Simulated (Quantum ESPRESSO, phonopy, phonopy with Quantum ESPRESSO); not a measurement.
```
! title: Be2C (Fm-3m): a volume series of phonon spectra
! method: DFT LDA, scalar-relativistic, plane waves, GBRV ultrasoft pseudopotentials
! program: Quantum ESPRESSO 7.5, phonopy with Quantum ESPRESSO 4.10.0 / 7.5 and phonopy 4.10.0
! settings of one run: cutoff 45 Ry, 9×9×9 k-mesh, fixed occupations, 3×3×3 supercell, supercell k mesh 3×3×3, displacement 0.02 Å
! notes: The database entry behind the starting cell differs from later determinations by our own check (0.1 to 0.3 % short, probably kX units). The printed pressures lie 0.20 GPa below −dE/dV of the same runs on average, in a series that spans 17 GPa: energy and stress disagree, as they do when the basis is incomplete, so the pressures are not converged. The supercell is 7.5 Å across at its narrowest and was not tested against a larger one: only its own wavevectors are exact, and acoustic branches between them, with the entropy at low temperature, can be off.
! volume expansion coefficient at 300 K: 19.9 1e-6/K
! isothermal bulk modulus at 300 K: 206.3 GPa
! C_P at 300 K: 12.72 J/mol-atom/K
! Grüneisen parameter at 300 K: 1.294
! mean mode Grüneisen parameter at 300 K: 1.25
CELL_PARAMETERS angstrom
0.00000 2.13469 2.13469
2.13469 0.00000 2.13469
2.13469 2.13469 0.00000
ATOMIC_POSITIONS crystal
Be 0.25000 0.25000 0.25000
Be 0.75000 0.75000 0.75000
C 0.00000 0.00000 0.00000
```

Measured cost of this study's runs, whether or not they are used above (LDA, Be2C, cutoff 45 Ry), on shared hosts:

| program | run | atoms | k-mesh | supercell | hardware | runs | wall time |
| --- | --- | --- | --- | --- | --- | --- | --- |
| Quantum ESPRESSO's pw.x | SCF | 3 | 8×8×8 | – | 8 MPI ranks of Arm Neoverse V1 | 1 | 1.5 s |
| Quantum ESPRESSO's pw.x | cell relaxation | 3 | 6×6×6 | – | 8 MPI ranks of Arm Neoverse V1 | 1 | 3 s |
| Quantum ESPRESSO's pw.x | SCF | 3 | 6×6×6 | – | 8 MPI ranks of Arm Neoverse V1 | 6 | 1.2 to 1.3 s each |
| Quantum ESPRESSO's ph.x | phonons by linear response | 3 | 6×6×6 | – | 8 MPI ranks of Arm Neoverse V1 | 6 | 11 to 14 s each |
| Quantum ESPRESSO's pw.x | SCF | 81 in the unit cell | 3×3×3 | 3×3×3 | 4 MPI ranks of Arm Neoverse V1 | 7 | 13 to 18 min each |

Each time is that of one step. Some steps read the files of earlier runs, which need not all be listed here.

[Logs are printed without paths, hosts, clocks, repeated set-up lines and the standing remarks that a program may print on its own settings, such as how far it seeks lower states.]

[Hosts, paths, dates, database ids (printed as entryN), source tags and the programs' standing remarks are cut or masked in the printed files.]

[A step with changed settings may run another functional than the one named; its input shows which.]
